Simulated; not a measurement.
**BeH2 (Ibam): the host for defect calculations**

Aim: the runs on the perfect crystal BeH2 (Ibam) that a defect calculation needs first.

Main program and level: unnamed code; plane-wave PAW DFT, PBEsol; single point of the host's primitive cell on a dense mesh, in the first sound run; inputs show where later runs differ.

Report form: the programs' logs are mostly left out.

### Step 1. Starting point

The structure is orthorhombic, space group Ibam (No. 72). Conventional cell: a = 3.993 Å, b = 8.757 Å, c = 7.538 Å, α = 90.00°, β = 90.00°, γ = 90.00°. Nearest to Be lie 4 H at 1.44 Å. Nearest to Be lie 4 H at 1.43 to 1.44 Å. Nearest to H lie 2 Be at 1.43 to 1.44 Å. Nearest to H lie 2 Be at 1.44 Å. Farther neighbours are not listed.

### Step 2. Primitive cell on a dense mesh

A dense mesh gives the host's converged energy, against which the supercell's sampling is tested.

Contents of dense/input.yaml:

```yaml
crystal:
  lattice:
    - [-1.9966630754, 4.3786797741, 3.7688860799]
    - [1.9966630754, -4.3786797741, 3.7688860799]
    - [1.9966630754, 4.3786797741, -3.7688860799]
  atoms:
    - { symbol: Be, position: [0.25, 0.75, 0.5] }
    - { symbol: Be, position: [0.75, 0.25, 0.5] }
    - { symbol: Be, position: [0.1680935005, 0.6187252705, 0.786818771] }
    - { symbol: Be, position: [0.6680935005, 0.8812747295, 0.54936823] }
    - { symbol: Be, position: [0.3319064995, 0.1187252705, 0.45063177] }
    - { symbol: Be, position: [0.8319064995, 0.3812747295, 0.213181229] }
    - { symbol: H, position: [0.56444467, 0.3946316532, 0.6510856202] }
    - { symbol: H, position: [0.256453967, 0.0866409502, 0.6510856202] }
    - { symbol: H, position: [0.756453967, 0.1053683468, 0.1698130167] }
    - { symbol: H, position: [0.93555533, 0.5866409502, 0.8301869833] }
    - { symbol: H, position: [0.6802708578, 0.2411098285, 0.9213806863] }
    - { symbol: H, position: [0.1802708578, 0.2588901715, 0.4391610293] }
    - { symbol: H, position: [0.3197291422, 0.7588901715, 0.0786193137] }
    - { symbol: H, position: [0.8197291422, 0.7411098285, 0.5608389707] }
    - { symbol: H, position: [0.06444467, 0.4133590498, 0.1698130167] }
    - { symbol: H, position: [0.243546033, 0.8946316532, 0.8301869833] }
    - { symbol: H, position: [0.743546033, 0.9133590498, 0.3489143798] }
    - { symbol: H, position: [0.43555533, 0.6053683468, 0.3489143798] }
basis:
  ecutwfc: 420
  xc_grid: 2
hamiltonian:
  xc: pbesol
kpoints:
  mp_grid: { grid: [8, 8, 8] }
scf:
  occupations: { method: fermi_dirac, width: 0.01 }
  max_iter: 80
```

The run is started by

```bash
dft run input.yaml --threads 4 --pin off --max-ram 7536MiB --backend cpu --events-out ev --progress --plain --runs-dir out
```

Run time: 2.4 s. Hardware: 4 threads of Arm Neoverse V2, shared host; peak memory 0.64 GiB; 9.2 s of CPU time.

### Step 3. Self-consistent run

This step: plane-wave PAW DFT, PBEsol; single point of the defect-free supercell, a test of its k-points.

System of this step: BeH2 (Ibam). Symmetry: Ibam, No. 72, orthorhombic system. Conventional cell: a = 3.993 Å, b = 8.757 Å, c = 7.538 Å, α = 90.00°, β = 90.00°, γ = 90.00°. Nearest to Be lie 4 H at 1.44 Å. Be has 4 H at 1.43 to 1.44 Å nearest. Nearest to Be lie 4 H at 1.43 to 1.44 Å. H has 2 Be at 1.43 to 1.44 Å nearest. Nearest to H lie 2 Be at 1.43 to 1.44 Å. Nearest to H lie 2 Be at 1.44 Å. Farther neighbours are not listed.

Contents of pristine.sampling/input.yaml:

```yaml
crystal:
  lattice:
    - [7.9866523016, 0.0, 0.0]
    - [1.9966630754, -4.3786797741, 3.7688860799]
    - [1.9966630754, -4.3786797741, -3.7688860799]
  atoms:
    - { symbol: Be, position: [0.25, 0.25, 0.75] }
    - { symbol: Be, position: [0.25, 0.75, 0.25] }
    - { symbol: Be, position: [0.3934093855, 0.8319064995, 0.8319064995] }
    - { symbol: Be, position: [0.274684115, 0.3319064995, 0.3319064995] }
    - { symbol: Be, position: [0.225315885, 0.6680935005, 0.6680935005] }
    - { symbol: Be, position: [0.1065906145, 0.1680935005, 0.1680935005] }
    - { symbol: H, position: [0.3255428101, 0.743546033, 0.43555533] }
    - { symbol: H, position: [0.3255428101, 0.43555533, 0.743546033] }
[... 24 atom lines left out ...]
    - { symbol: H, position: [0.5849065084, 0.243546033, 0.93555533] }
    - { symbol: H, position: [0.9150934916, 0.06444467, 0.756453967] }
    - { symbol: H, position: [0.6744571899, 0.56444467, 0.256453967] }
    - { symbol: H, position: [0.6744571899, 0.256453967, 0.56444467] }
basis:
  ecutwfc: 420
  xc_grid: 2
hamiltonian:
  xc: pbesol
kpoints:
  mp_grid: { grid: [1, 1, 1] }
scf:
  occupations: { method: fermi_dirac, width: 0.01 }
  max_iter: 80
```

Elapsed: 0.41 s, on 4 threads; peak memory 0.34 GiB; 1.2 s of CPU time.

Numbers from this step:

| Item | Value |
| --- | --- |
| energy over dense mesh | -0.04043 eV/atom |

### Step 4. Defect free supercell relaxed from its symmetric sites

This cell, the one that will hold the defects, is built from the relaxed host. Its coarser k-points can move the atoms a little, so it is relaxed from the symmetric sites, as the reference for the test of stability.

This step: plane-wave PAW DFT, PBEsol; relaxation of the defect-free supercell from its symmetric sites.

pristine.symmetric/input.yaml, as its differences from pristine.sampling/input.yaml of step 3:

```diff
@@ -52 +52,12 @@
   max_iter: 80
+output:
+  forces: true
+relax:
+  f_tol: 0.01
+  max_steps: 60
+  escape_saddle: false
+checkpoint:
+  write: "../pristine.symmetric.run"
+  compress: false
+  write_wavefunctions: false
+  write_every: 100000
```

Wall time 1.5 s (4 threads); peak memory 0.37 GiB.

Step by step:

| step | energy less that of the first step (eV) | largest force component (eV/Å) |
| --- | --- | --- |
| 1 | 0.0000 | 0.4581 |
| 2 | -0.0997 | 0.1826 |
| 3 | -0.1249 | 0.0217 |
| 4 | -0.1257 | 0.0075 |

The run keeps the 8 symmetry operations that it works with, so distortions that break them were not tested.

The atoms that moved most (Å):

```csv
atom,dx,dy,dz,length
Be1,0.000,0.000,-0.071,0.071
Be2,0.000,0.000,0.071,0.071
Be19,0.000,0.000,-0.071,0.071
Be20,0.000,0.000,0.071,0.071
Be22,0.016,-0.051,0.000,0.053
Be5,-0.016,0.051,0.000,0.053
Be4,0.016,-0.051,0.000,0.053
Be23,-0.016,0.051,0.000,0.053
```

Final coordinates:

```xyz
36
Lattice="7.9867 0.0000 0.0000 1.9967 -4.3787 3.7689 1.9967 -4.3787 -3.7689" Properties=species:S:1:pos:R:3 pbc="T T T"
Be    3.9933   -4.3787   -1.9551
Be    3.9933   -4.3787    1.9551
Be    6.4488   -7.2393    0.0000
Be    3.5352   -2.9576    0.0000
Be    4.4514   -5.7998    0.0000
Be    1.5378   -1.5181    0.0000
H     4.9738   -5.1500    1.1864
H     4.9738   -5.1500   -1.1864
H     3.0094   -5.1692    2.6290
H     4.9773   -3.5882    2.6290
H     4.9459   -2.8229    0.0000
H     5.0283   -7.1500    0.0000
H     3.0408   -5.9345    0.0000
H     2.9583   -1.6074    0.0000
H     3.0094   -5.1692   -2.6290
H     4.9773   -3.5882   -2.6290
H     3.0129   -3.6073    1.1864
H     3.0129   -3.6073   -1.1864
Be    7.9867   -4.3787   -1.9551
Be    7.9867   -4.3787    1.9551
Be   10.4422   -7.2393    0.0000
Be    7.5285   -2.9576    0.0000
Be    8.4448   -5.7998    0.0000
Be    5.5311   -1.5181    0.0000
H     8.9671   -5.1500    1.1864
H     8.9671   -5.1500   -1.1864
H     7.0027   -5.1692    2.6290
H     8.9706   -3.5882    2.6290
H     8.9392   -2.8229    0.0000
H     9.0217   -7.1500    0.0000
H     7.0341   -5.9345    0.0000
H     6.9516   -1.6074    0.0000
H     7.0027   -5.1692   -2.6290
H     8.9706   -3.5882   -2.6290
H     7.0062   -3.6073    1.1864
H     7.0062   -3.6073   -1.1864
```

The relaxation ends 3.5 meV an atom lower, with a largest force component of 0.0075 eV/Å.

### Step 5. Defect free supercell relaxed from displaced atoms

This step: plane-wave PAW DFT, PBEsol; relaxation of the defect-free supercell from random displacements, a test of the host's stability.

pristine.rattled/input.yaml, as its differences from pristine.symmetric/input.yaml of step 4:

```diff
@@ -56,6 +56,6 @@
   f_tol: 0.01
-  max_steps: 60
-  escape_saddle: false
+  max_steps: 120
+  random_displacement: { amplitude: 0.08, seed: 57 }
 checkpoint:
-  write: "../pristine.symmetric.run"
+  write: "../pristine.rattled.run"
   compress: false
```

It took 3 s on 4 threads; peak memory 0.36 GiB.

The steps of the relaxation:

```
step  energy less that of the first step (eV)  largest force component (eV/Å)
   1                                   0.0000                          1.6160
   2                                  -0.8239                          0.7771
   3                                  -1.0229                          0.1080
   4                                  -0.9370                          0.5909
   5                                  -1.0341                          0.0222
   6                                  -1.0347                          0.0140
   7                                  -1.0348                          0.0048
```

Relaxation step 4 was tried and not accepted.

The atoms that moved most (Å, from the sites as typed, ahead of the random displacement, the mean shift of all atoms taken out):

```csv
atom,dx,dy,dz,length
Be2,0.007,-0.008,0.072,0.073
Be20,0.003,-0.005,0.071,0.072
Be19,-0.003,0.005,-0.071,0.071
Be1,-0.007,0.008,-0.070,0.071
Be22,0.016,-0.052,0.002,0.055
Be4,0.016,-0.052,0.003,0.054
Be23,-0.016,0.052,-0.003,0.054
Be5,-0.016,0.052,-0.002,0.054
```

The relaxed structure:

```xyz
36
Lattice="7.9867 0.0000 0.0000 1.9967 -4.3787 3.7689 1.9967 -4.3787 -3.7689" Properties=species:S:1:pos:R:3 pbc="T T T"
Be    3.9892   -4.3719   -1.9498
Be    4.0031   -4.3872    1.9611
Be    6.4506   -7.2397   -0.0010
Be    3.5384   -2.9593    0.0073
Be    4.4542   -5.7998    0.0025
Be    1.5419   -1.5194    0.0111
H     4.9815   -5.1678    1.1958
H     4.9719   -5.1330   -1.1768
H     3.0183   -5.1764    2.6348
H     4.9868   -3.5956    2.6344
H     4.9495   -2.8245    0.0114
H     5.0307   -7.1505   -0.0298
H     3.0431   -5.9346   -0.0009
H     2.9620   -1.6080    0.0294
H     3.0075   -5.1663   -2.6222
H     4.9722   -3.5794   -2.6224
H     3.0209   -3.6229    1.1883
H     3.0107   -3.5942   -1.1844
Be    7.9863   -4.3747   -1.9504
Be    7.9929   -4.3843    1.9604
Be   10.4439   -7.2397    0.0013
Be    7.5317   -2.9595    0.0070
Be    8.4476   -5.7996    0.0018
Be    5.5352   -1.5193    0.0083
H     8.9719   -5.1593    1.1925
H     8.9685   -5.1409   -1.1802
H     7.0091   -5.1761    2.6332
H     8.9760   -3.5932    2.6342
H     8.9427   -2.8244    0.0091
H     9.0238   -7.1507   -0.0117
H     7.0366   -5.9347   -0.0057
H     6.9554   -1.6082    0.0190
H     7.0034   -5.1665   -2.6240
H     8.9697   -3.5822   -2.6231
H     7.0115   -3.6167    1.1901
H     7.0066   -3.6005   -1.1827
```

The relaxation ends 29 meV an atom lower than the displaced start, with a largest force component of 0.0048 eV/Å.

### Step 6. What came out

```
supercell relaxed in its symmetry less the displaced and relaxed one : 0.000 eV
energy an atom at the zone centre alone less that on the dense mesh  : -0.040 eV
```

What this shows: Step 4: First to last step the energy falls by 0.126 eV; the largest move, 0.07 Å, is that of Be1 and 3 other atoms alike. Judged within 0.08 Å, the space group went from Ibam to C2/m. Step 5: The energy fell by 1.035 eV from the randomly displaced start; against the sites as typed, Be2 ends farthest off, by 0.07 Å, once the mean shift is taken out. The displaced cell ends within 0.01 eV of the symmetric one relaxed in its symmetry; both have left the space group of the host as typed, so the structure that they share lies below it at these k-points. All at zero temperature.

[Logs are printed without paths, hosts, clocks, repeated set-up lines and the standing remarks that a program may print on its own settings, such as how far it seeks lower states.]

[Hosts, paths, dates, database ids (printed as entryN), source tags and the programs' standing remarks are cut or masked in the printed files.]

[Runs of the host that timed out are not shown.]

[For some hosts the program warned that the k-mesh of the response run may be too coarse for force constants and the static dielectric constant; such warnings are not always shown.]
